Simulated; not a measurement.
## Ca2FeMoO6: which magnetic order is lowest

A self-consistent run ends on one state, which hangs on the start. Several orders of Ca2FeMoO6 are therefore started and their energies compared.

Program: an electronic-structure code. Level of theory: PBEsol with U = 4.5 eV on Fe d and U = 2 eV on Mo d; plane-wave spin-polarised DFT, collinear, default PAW files, self-consistent single point. Results are calculated unless marked as measured.

This is a report of a sequence of runs, with most program output left out.

## 1. The structure

The structure is monoclinic, space group P2_1/c (No. 14). The conventional cell has a = 5.415 Å, b = 5.522 Å, c = 9.416 Å, α = 90.00°, β = 125.07°, γ = 90.00°. Nearest to Ca lie 8 O at 2.35 to 2.69 Å. Nearest to Fe lie 6 O at 2.01 to 2.04 Å. Mo has 6 O at 1.94 to 1.95 Å nearest. Nearest to O lie 1 Mo at 1.94 Å and 1 Fe at 2.04 Å and 3 Ca at 2.37 to 2.66 Å. Nearest to O lie 1 Mo at 1.95 Å and 1 Fe at 2.03 Å and 3 Ca at 2.37 to 2.69 Å. Nearest to O lie 1 Mo at 1.95 Å and 1 Fe at 2.01 Å and 2 Ca at 2.35 to 2.44 Å. Farther neighbours and most contacts between anions are not listed.

## 2. Order 1, typed as ferro ++++

A self-consistent run from these starting moments shows which magnetic state they lead to.

All moments start parallel, the simplest order.

File input.yaml:

```yaml
crystal:
  lattice:
    - [5.415, 0.0, 0.0]
    - [0.0, 5.5224, 0.0]
    - [-5.4108303283, 0.0, 7.706598872]
  atoms:
    - { symbol: Ca, position: [0.2422, 0.5454, 0.751] }
    - { symbol: Ca, position: [0.7578, 0.0454, 0.749] }
    - { symbol: Ca, position: [0.7578, 0.4546, 0.249] }
    - { symbol: Ca, position: [0.2422, 0.9546, 0.251] }
    - { symbol: Fe, position: [0.0, 0.5, 0.0], spin: 4.0 }
    - { symbol: Fe, position: [0.0, 0.0, 0.5], spin: 4.0 }
    - { symbol: Mo, position: [0.5, 0.5, 0.5], spin: 2.0 }
    - { symbol: Mo, position: [0.5, 0.0, 0.0], spin: 2.0 }
    - { symbol: O, position: [0.738, 0.788, 0.541] }
    - { symbol: O, position: [0.262, 0.288, 0.959] }
    - { symbol: O, position: [0.262, 0.212, 0.459] }
    - { symbol: O, position: [0.738, 0.712, 0.041] }
    - { symbol: O, position: [0.168, 0.701, 0.458] }
    - { symbol: O, position: [0.832, 0.201, 0.042] }
    - { symbol: O, position: [0.832, 0.299, 0.542] }
    - { symbol: O, position: [0.168, 0.799, 0.958] }
    - { symbol: O, position: [0.3335, 0.9777, 0.7535] }
    - { symbol: O, position: [0.6665, 0.4777, 0.7465] }
    - { symbol: O, position: [0.6665, 0.0223, 0.2465] }
    - { symbol: O, position: [0.3335, 0.5223, 0.2535] }
magnetization:
  spin_polarized: true
kpoints:
  mp_grid: { grid: [6, 6, 4] }
hamiltonian:
  xc: pbesol
  hubbard:
    sites:
      - { species: Fe, l: d, u_eff: 4.5 }
      - { species: Mo, l: d, u_eff: 2.0 }
scf:
  occupations: { method: fermi_dirac, width: 0.1 }
checkpoint:
  write: ground.run
  compress: false
  write_wavefunctions: false
  write_every: 100000
```

Started as:

```bash
$ dft run input.yaml --threads 32 --pin off --max-ram 92160MiB --backend cuda --events-out ev --progress --plain --runs-dir out --max-vram 78GiB
```

Run time: 1.8 min. Hardware: 1 × NVIDIA GB200 with 32 threads of Arm Neoverse V2, shared host; peak memory 4.4 GiB; 21 min of CPU time.

Site moment by atom:

| atom | site moment (μB) |
| --- | --- |
| Ca1 | 0.00 |
| Ca2 | 0.00 |
| Ca3 | 0.00 |
| Ca4 | 0.00 |
| Fe5 | 3.41 |
| Fe6 | 3.41 |
| Mo7 | -0.01 |
| Mo8 | -0.01 |
| O9 | 0.05 |
| O10 | 0.05 |
| O11 | 0.05 |
| O12 | 0.05 |
| O13 | 0.03 |
| O14 | 0.03 |
| O15 | 0.03 |
| O16 | 0.03 |
| O17 | 0.04 |
| O18 | 0.04 |
| O19 | 0.04 |
| O20 | 0.04 |

The run ends ferromagnetic, with moments up to 3.41 μB; some typed moments fell under 0.15 μB.

## 3. Run 2 (antiferro +−+−)

Now an order with opposed moments, at the same cutoff and smearing.

The shells start from the occupation matrices of the lowest run so far, in the hope that the orders share one orbital state.

File input.yaml:

```yaml
crystal:
  lattice:
    - [5.415, 0.0, 0.0]
    - [0.0, 5.5224, 0.0]
    - [-5.4108303283, 0.0, 7.706598872]
  atoms:
    - { symbol: Ca, position: [0.2422, 0.5454, 0.751] }
    - { symbol: Ca, position: [0.7578, 0.0454, 0.749] }
    - { symbol: Ca, position: [0.7578, 0.4546, 0.249] }
    - { symbol: Ca, position: [0.2422, 0.9546, 0.251] }
    - { symbol: Fe, position: [0.0, 0.5, 0.0], spin: 4.0 }
    - { symbol: Fe, position: [0.0, 0.0, 0.5], spin: -4.0 }
    - { symbol: Mo, position: [0.5, 0.5, 0.5], spin: 2.0 }
    - { symbol: Mo, position: [0.5, 0.0, 0.0], spin: -2.0 }
    - { symbol: O, position: [0.738, 0.788, 0.541] }
    - { symbol: O, position: [0.262, 0.288, 0.959] }
    - { symbol: O, position: [0.262, 0.212, 0.459] }
    - { symbol: O, position: [0.738, 0.712, 0.041] }
    - { symbol: O, position: [0.168, 0.701, 0.458] }
    - { symbol: O, position: [0.832, 0.201, 0.042] }
    - { symbol: O, position: [0.832, 0.299, 0.542] }
    - { symbol: O, position: [0.168, 0.799, 0.958] }
    - { symbol: O, position: [0.3335, 0.9777, 0.7535] }
    - { symbol: O, position: [0.6665, 0.4777, 0.7465] }
    - { symbol: O, position: [0.6665, 0.0223, 0.2465] }
    - { symbol: O, position: [0.3335, 0.5223, 0.2535] }
magnetization:
  spin_polarized: true
kpoints:
  mp_grid: { grid: [6, 6, 4] }
hamiltonian:
  xc: pbesol
  hubbard:
    occupation_matrices:
      a4_more:
        matrix:
          - [0.976, 0.0032, 0.0019, 0.0006, -0.0012]
          - [0.0032, 0.9933, 0.0015, 0.0013, 0.001]
          - [0.0019, 0.0015, 0.992, -0.0025, -0.0014]
          - [0.0006, 0.0013, -0.0025, 0.9926, 0.0029]
          - [-0.0012, 0.001, -0.0014, 0.0029, 0.9783]
      a4_less:
        matrix:
          - [0.1607, 0.0391, -0.0889, -0.0816, -0.0134]
          - [0.0391, 0.2349, -0.227, -0.2269, -0.0158]
          - [-0.0889, -0.227, 0.3661, 0.2967, 0.0442]
          - [-0.0816, -0.2269, 0.2967, 0.3533, 0.0005]
          - [-0.0134, -0.0158, 0.0442, 0.0005, 0.1301]
      a5_more:
        matrix:
          - [0.976, 0.0032, -0.0019, 0.0006, 0.0012]
          - [0.0032, 0.9933, -0.0015, 0.0013, -0.001]
          - [-0.0019, -0.0015, 0.992, 0.0025, -0.0014]
          - [0.0006, 0.0013, 0.0025, 0.9926, -0.0029]
          - [0.0012, -0.001, -0.0014, -0.0029, 0.9783]
      a5_less:
        matrix:
          - [0.1607, 0.0391, 0.0889, -0.0816, 0.0134]
          - [0.0391, 0.2349, 0.227, -0.2269, 0.0158]
          - [0.0889, 0.227, 0.3661, -0.2967, 0.0442]
          - [-0.0816, -0.2269, -0.2967, 0.3533, -0.0005]
          - [0.0134, 0.0158, 0.0442, -0.0005, 0.1301]
      a6_more:
        matrix:
          - [0.4143, -0.0141, 0.002, 0.0072, 0.0022]
          - [-0.0141, 0.4154, -0.0066, -0.0107, -0.008]
          - [0.002, -0.0066, 0.4256, -0.0395, -0.0036]
          - [0.0072, -0.0107, -0.0395, 0.406, -0.0001]
          - [0.0022, -0.008, -0.0036, -0.0001, 0.4095]
      a6_less:
        matrix:
          - [0.4115, 0.017, 0.0045, 0.0038, 0.0009]
          - [0.017, 0.4128, 0.0075, 0.0004, 0.0055]
          - [0.0045, 0.0075, 0.4006, 0.0111, -0.0104]
          - [0.0038, 0.0004, 0.0111, 0.4107, -0.0137]
          - [0.0009, 0.0055, -0.0104, -0.0137, 0.4101]
      a7_more:
        matrix:
          - [0.4143, -0.0141, -0.002, 0.0072, -0.0022]
          - [-0.0141, 0.4154, 0.0066, -0.0107, 0.008]
          - [-0.002, 0.0066, 0.4256, 0.0395, -0.0036]
          - [0.0072, -0.0107, 0.0395, 0.406, 0.0001]
          - [-0.0022, 0.008, -0.0036, 0.0001, 0.4095]
      a7_less:
        matrix:
          - [0.4115, 0.017, -0.0045, 0.0038, -0.0009]
          - [0.017, 0.4128, -0.0075, 0.0004, -0.0055]
          - [-0.0045, -0.0075, 0.4006, -0.0111, -0.0104]
          - [0.0038, 0.0004, -0.0111, 0.4107, 0.0137]
          - [-0.0009, -0.0055, -0.0104, 0.0137, 0.4101]
    sites:
      - { site: 4, l: d, u_eff: 4.5, starting_ns: [{ spin: up, occupation_matrix: a4_more }, { spin: down, occupation_matrix: a4_less }] }
      - { site: 5, l: d, u_eff: 4.5, starting_ns: [{ spin: up, occupation_matrix: a5_less }, { spin: down, occupation_matrix: a5_more }] }
      - { site: 6, l: d, u_eff: 2.0, starting_ns: [{ spin: up, occupation_matrix: a6_more }, { spin: down, occupation_matrix: a6_less }] }
      - { site: 7, l: d, u_eff: 2.0, starting_ns: [{ spin: up, occupation_matrix: a7_less }, { spin: down, occupation_matrix: a7_more }] }
scf:
  occupations: { method: fermi_dirac, width: 0.1 }
  lower_state_search: "off"
checkpoint:
  write: ground.run
  compress: false
  write_wavefunctions: false
  write_every: 100000
```

Elapsed: 11 s, on 1 × NVIDIA GB200 with 32 threads; peak memory 1.5 GiB; 2.7 min of CPU time.

Site moment by atom:

| atom | site moment (μB) |
| --- | --- |
| Ca1 | 0.00 |
| Ca2 | 0.00 |
| Ca3 | 0.00 |
| Ca4 | 0.00 |
| Fe5 | 3.38 |
| Fe6 | -3.38 |
| Mo7 | -0.01 |
| Mo8 | 0.01 |
| O9 | -0.03 |
| O10 | 0.03 |
| O11 | -0.03 |
| O12 | 0.03 |
| O13 | -0.03 |
| O14 | 0.03 |
| O15 | -0.03 |
| O16 | 0.03 |
| O17 | -0.03 |
| O18 | 0.03 |
| O19 | -0.03 |
| O20 | 0.03 |

The run ends antiferromagnetic, with moments up to 3.38 μB; some typed moments fell under 0.15 μB, 0.328 meV an atom above the first run in free energy.

## 4. Run 3 (antiferro q=(1/2,0,1/2) +−+−+−−+)

Wavevectors q are in fractions of the reciprocal vectors of the first cell as typed.

The shells start from the occupation matrices of the lowest run so far, in the hope that the orders share one orbital state.

The cell is doubled to 40 atoms to hold this order.

File input.yaml:

```yaml
crystal:
  lattice:
    - [10.83, 0.0, 0.0]
    - [0.0, 5.5224, 0.0]
    - [0.0041696717, 0.0, 7.706598872]
  atoms:
    - { symbol: Ca, position: [0.7456, 0.5454, 0.751] }
    - { symbol: Ca, position: [0.2456, 0.5454, 0.751] }
    - { symbol: Ca, position: [0.0044, 0.0454, 0.749] }
    - { symbol: Ca, position: [0.5044, 0.0454, 0.749] }
    - { symbol: Ca, position: [0.2544, 0.4546, 0.249] }
    - { symbol: Ca, position: [0.7544, 0.4546, 0.249] }
    - { symbol: Ca, position: [0.9956, 0.9546, 0.251] }
    - { symbol: Ca, position: [0.4956, 0.9546, 0.251] }
[... 28 atom lines left out ...]
    - { symbol: O, position: [0.21, 0.0223, 0.2465] }
    - { symbol: O, position: [0.71, 0.0223, 0.2465] }
    - { symbol: O, position: [0.04, 0.5223, 0.2535] }
    - { symbol: O, position: [0.54, 0.5223, 0.2535] }
magnetization:
  spin_polarized: true
kpoints:
  mp_grid: { grid: [3, 5, 4] }
hamiltonian:
  xc: pbesol
  hubbard:
    occupation_matrices:
      a4_more:
        matrix:
          - [0.976, 0.0032, 0.0019, 0.0006, -0.0012]
          - [0.0032, 0.9933, 0.0015, 0.0013, 0.001]
          - [0.0019, 0.0015, 0.992, -0.0025, -0.0014]
          - [0.0006, 0.0013, -0.0025, 0.9926, 0.0029]
          - [-0.0012, 0.001, -0.0014, 0.0029, 0.9783]
      a4_less:
        matrix:
          - [0.1607, 0.0391, -0.0889, -0.0816, -0.0134]
          - [0.0391, 0.2349, -0.227, -0.2269, -0.0158]
          - [-0.0889, -0.227, 0.3661, 0.2967, 0.0442]
          - [-0.0816, -0.2269, 0.2967, 0.3533, 0.0005]
          - [-0.0134, -0.0158, 0.0442, 0.0005, 0.1301]
      a5_more:
        matrix:
          - [0.976, 0.0032, -0.0019, 0.0006, 0.0012]
          - [0.0032, 0.9933, -0.0015, 0.0013, -0.001]
          - [-0.0019, -0.0015, 0.992, 0.0025, -0.0014]
          - [0.0006, 0.0013, 0.0025, 0.9926, -0.0029]
          - [0.0012, -0.001, -0.0014, -0.0029, 0.9783]
      a5_less:
        matrix:
          - [0.1607, 0.0391, 0.0889, -0.0816, 0.0134]
          - [0.0391, 0.2349, 0.227, -0.2269, 0.0158]
          - [0.0889, 0.227, 0.3661, -0.2967, 0.0442]
          - [-0.0816, -0.2269, -0.2967, 0.3533, -0.0005]
          - [0.0134, 0.0158, 0.0442, -0.0005, 0.1301]
      a6_more:
        matrix:
          - [0.4143, -0.0141, 0.002, 0.0072, 0.0022]
          - [-0.0141, 0.4154, -0.0066, -0.0107, -0.008]
          - [0.002, -0.0066, 0.4256, -0.0395, -0.0036]
          - [0.0072, -0.0107, -0.0395, 0.406, -0.0001]
          - [0.0022, -0.008, -0.0036, -0.0001, 0.4095]
      a6_less:
        matrix:
          - [0.4115, 0.017, 0.0045, 0.0038, 0.0009]
          - [0.017, 0.4128, 0.0075, 0.0004, 0.0055]
          - [0.0045, 0.0075, 0.4006, 0.0111, -0.0104]
          - [0.0038, 0.0004, 0.0111, 0.4107, -0.0137]
          - [0.0009, 0.0055, -0.0104, -0.0137, 0.4101]
      a7_more:
        matrix:
          - [0.4143, -0.0141, -0.002, 0.0072, -0.0022]
          - [-0.0141, 0.4154, 0.0066, -0.0107, 0.008]
          - [-0.002, 0.0066, 0.4256, 0.0395, -0.0036]
          - [0.0072, -0.0107, 0.0395, 0.406, 0.0001]
          - [-0.0022, 0.008, -0.0036, 0.0001, 0.4095]
      a7_less:
        matrix:
          - [0.4115, 0.017, -0.0045, 0.0038, -0.0009]
          - [0.017, 0.4128, -0.0075, 0.0004, -0.0055]
          - [-0.0045, -0.0075, 0.4006, -0.0111, -0.0104]
          - [0.0038, 0.0004, -0.0111, 0.4107, 0.0137]
          - [-0.0009, -0.0055, -0.0104, 0.0137, 0.4101]
    sites:
      - { site: 8, l: d, u_eff: 4.5, starting_ns: [{ spin: up, occupation_matrix: a4_more }, { spin: down, occupation_matrix: a4_less }] }
      - { site: 9, l: d, u_eff: 4.5, starting_ns: [{ spin: up, occupation_matrix: a4_less }, { spin: down, occupation_matrix: a4_more }] }
      - { site: 10, l: d, u_eff: 4.5, starting_ns: [{ spin: up, occupation_matrix: a5_more }, { spin: down, occupation_matrix: a5_less }] }
      - { site: 11, l: d, u_eff: 4.5, starting_ns: [{ spin: up, occupation_matrix: a5_less }, { spin: down, occupation_matrix: a5_more }] }
      - { site: 12, l: d, u_eff: 2.0, starting_ns: [{ spin: up, occupation_matrix: a6_more }, { spin: down, occupation_matrix: a6_less }] }
      - { site: 13, l: d, u_eff: 2.0, starting_ns: [{ spin: up, occupation_matrix: a6_less }, { spin: down, occupation_matrix: a6_more }] }
      - { site: 14, l: d, u_eff: 2.0, starting_ns: [{ spin: up, occupation_matrix: a7_less }, { spin: down, occupation_matrix: a7_more }] }
      - { site: 15, l: d, u_eff: 2.0, starting_ns: [{ spin: up, occupation_matrix: a7_more }, { spin: down, occupation_matrix: a7_less }] }
scf:
  occupations: { method: fermi_dirac, width: 0.1 }
  lower_state_search: "off"
checkpoint:
  write: ground.run
  compress: false
  write_wavefunctions: false
  write_every: 100000
```

It took 12 s on 1 × NVIDIA GB200 with 32 threads; peak memory 1.8 GiB.

Site moment by element, in μB:

| element | atoms | mean | spread (r.m.s.) | least | largest |
| --- | --- | --- | --- | --- | --- |
| Ca | 8 | 0.00 | 0.00 | 0.00 | 0.00 |
| Fe | 4 | 0.00 | 3.38 | -3.38 | 3.38 |
| Mo | 4 | 0.00 | 0.01 | -0.01 | 0.01 |
| O | 24 | 0.00 | 0.03 | -0.04 | 0.04 |

The atoms farthest from the mean of their element:

| atom | x, y, z (Å) | site moment (μB) |
| --- | --- | --- |
| Fe12 | 2.71, 0.00, 3.85 | -3.38 |
| Fe11 | 8.12, 0.00, 3.85 | 3.38 |
| Fe10 | 5.42, 2.76, 0.00 | -3.38 |
| Fe9 | 0.00, 2.76, 0.00 | 3.38 |
| O37 | 2.28, 0.12, 1.90 | -0.04 |
| O40 | 5.85, 2.88, 1.95 | -0.04 |
| O38 | 7.69, 0.12, 1.90 | 0.04 |
| O39 | 0.43, 2.88, 1.95 | 0.04 |

The run ends antiferromagnetic, with moments up to 3.38 μB; some typed moments fell under 0.15 μB, 0.929 meV an atom below the first run in free energy.

## 5. Order 4, typed as antiferro q=(0,0,1/2) +−+−+−+−

To compare like with like, the orbital state of the lowest run so far is carried over.

The cell is doubled to 40 atoms to hold this order.

This run holds the same structure in another cell (a 10.830 → 5.415 Å, c 7.707 → 18.833 Å, β 90.0 → 125.1°).

File input.yaml:

```yaml
crystal:
  lattice:
    - [5.415, 0.0, 0.0]
    - [0.0, 5.5224, 0.0]
    - [-10.8216606566, 0.0, 15.413197744]
  atoms:
    - { symbol: Ca, position: [0.2422, 0.5454, 0.3755] }
    - { symbol: Ca, position: [0.2422, 0.5454, 0.8755] }
    - { symbol: Ca, position: [0.7578, 0.0454, 0.3745] }
    - { symbol: Ca, position: [0.7578, 0.0454, 0.8745] }
    - { symbol: Ca, position: [0.7578, 0.4546, 0.1245] }
    - { symbol: Ca, position: [0.7578, 0.4546, 0.6245] }
    - { symbol: Ca, position: [0.2422, 0.9546, 0.1255] }
    - { symbol: Ca, position: [0.2422, 0.9546, 0.6255] }
[... 28 atom lines left out ...]
    - { symbol: O, position: [0.6665, 0.0223, 0.12325] }
    - { symbol: O, position: [0.6665, 0.0223, 0.62325] }
    - { symbol: O, position: [0.3335, 0.5223, 0.12675] }
    - { symbol: O, position: [0.3335, 0.5223, 0.62675] }
magnetization:
  spin_polarized: true
kpoints:
  mp_grid: { grid: [6, 6, 2] }
hamiltonian:
  xc: pbesol
  hubbard:
    occupation_matrices:
      a4_more:
        matrix:
          - [0.9739, 0.0036, 0.0023, 0.0007, -0.0019]
          - [0.0036, 0.9931, 0.0016, 0.0015, 0.0013]
          - [0.0023, 0.0016, 0.9915, -0.0029, -0.0017]
          - [0.0007, 0.0015, -0.0029, 0.992, 0.0035]
          - [-0.0019, 0.0013, -0.0017, 0.0035, 0.9752]
      a4_less:
        matrix:
          - [0.1559, 0.0276, -0.0807, -0.0789, -0.014]
          - [0.0276, 0.2116, -0.2116, -0.2273, -0.0206]
          - [-0.0807, -0.2116, 0.3644, 0.3178, 0.0547]
          - [-0.0789, -0.2273, 0.3178, 0.3977, 0.0113]
          - [-0.014, -0.0206, 0.0547, 0.0113, 0.1319]
      a5_more:
        matrix:
          - [0.9739, 0.0036, -0.0023, 0.0007, 0.0019]
          - [0.0036, 0.9931, -0.0016, 0.0015, -0.0013]
          - [-0.0023, -0.0016, 0.9915, 0.0029, -0.0017]
          - [0.0007, 0.0015, 0.0029, 0.992, -0.0035]
          - [0.0019, -0.0013, -0.0017, -0.0035, 0.9752]
      a5_less:
        matrix:
          - [0.1559, 0.0276, 0.0807, -0.0789, 0.014]
          - [0.0276, 0.2116, 0.2116, -0.2273, 0.0206]
          - [0.0807, 0.2116, 0.3644, -0.3178, 0.0547]
          - [-0.0789, -0.2273, -0.3178, 0.3977, -0.0113]
          - [0.014, 0.0206, 0.0547, -0.0113, 0.1319]
      a6_more:
        matrix:
          - [0.4124, -0.005, 0.0055, 0.0033, 0.0019]
          - [-0.005, 0.4086, -0.0114, -0.0057, -0.0045]
          - [0.0055, -0.0114, 0.4232, -0.0167, -0.0063]
          - [0.0033, -0.0057, -0.0167, 0.4127, -0.0076]
          - [0.0019, -0.0045, -0.0063, -0.0076, 0.4105]
      a6_less:
        matrix:
          - [0.4124, 0.0122, 0.0014, 0.0066, 0.0013]
          - [0.0122, 0.4137, 0.0121, -0.0027, 0.0029]
          - [0.0014, 0.0121, 0.4015, -0.009, -0.0101]
          - [0.0066, -0.0027, -0.009, 0.4122, -0.0056]
          - [0.0013, 0.0029, -0.0101, -0.0056, 0.4094]
      a7_more:
        matrix:
          - [0.4124, -0.005, -0.0055, 0.0033, -0.0019]
          - [-0.005, 0.4086, 0.0114, -0.0057, 0.0045]
          - [-0.0055, 0.0114, 0.4232, 0.0167, -0.0063]
          - [0.0033, -0.0057, 0.0167, 0.4127, 0.0076]
          - [-0.0019, 0.0045, -0.0063, 0.0076, 0.4105]
      a7_less:
        matrix:
          - [0.4124, 0.0122, -0.0014, 0.0066, -0.0013]
          - [0.0122, 0.4137, -0.0121, -0.0027, -0.0029]
          - [-0.0014, -0.0121, 0.4015, 0.009, -0.0101]
          - [0.0066, -0.0027, 0.009, 0.4122, 0.0056]
          - [-0.0013, -0.0029, -0.0101, 0.0056, 0.4094]
    sites:
      - { site: 8, l: d, u_eff: 4.5, starting_ns: [{ spin: up, occupation_matrix: a4_more }, { spin: down, occupation_matrix: a4_less }] }
      - { site: 9, l: d, u_eff: 4.5, starting_ns: [{ spin: up, occupation_matrix: a4_less }, { spin: down, occupation_matrix: a4_more }] }
      - { site: 10, l: d, u_eff: 4.5, starting_ns: [{ spin: up, occupation_matrix: a5_more }, { spin: down, occupation_matrix: a5_less }] }
      - { site: 11, l: d, u_eff: 4.5, starting_ns: [{ spin: up, occupation_matrix: a5_less }, { spin: down, occupation_matrix: a5_more }] }
      - { site: 12, l: d, u_eff: 2.0, starting_ns: [{ spin: up, occupation_matrix: a6_more }, { spin: down, occupation_matrix: a6_less }] }
      - { site: 13, l: d, u_eff: 2.0, starting_ns: [{ spin: up, occupation_matrix: a6_less }, { spin: down, occupation_matrix: a6_more }] }
      - { site: 14, l: d, u_eff: 2.0, starting_ns: [{ spin: up, occupation_matrix: a7_more }, { spin: down, occupation_matrix: a7_less }] }
      - { site: 15, l: d, u_eff: 2.0, starting_ns: [{ spin: up, occupation_matrix: a7_less }, { spin: down, occupation_matrix: a7_more }] }
scf:
  occupations: { method: fermi_dirac, width: 0.1 }
  lower_state_search: "off"
checkpoint:
  write: ground.run
  compress: false
  write_wavefunctions: false
  write_every: 100000
```

The job ended after 9.1 s (1 × NVIDIA GB200 with 32 threads; peak memory 2 GiB; 1.9 min of CPU time).

The run ends antiferromagnetic, with moments up to 3.39 μB; some typed moments fell under 0.15 μB, 0.349 meV an atom below the first run in free energy.

(Part 1 of 2 ends here.)

[Logs and program files are shortened in this print: banners, set-up blocks, solver, clock and traceback lines can be left out without a mark of their own.]

[Logs are printed without paths, hosts, clocks, repeated set-up lines and the standing remarks that a program may print on its own settings, such as how far it seeks lower states.]

[Hosts, paths, dates, database ids (printed as entryN), source tags and the programs' standing remarks are cut or masked in the printed files.]

[Where a cell is said to come from a database of computed structures, the database is the Materials Project.]
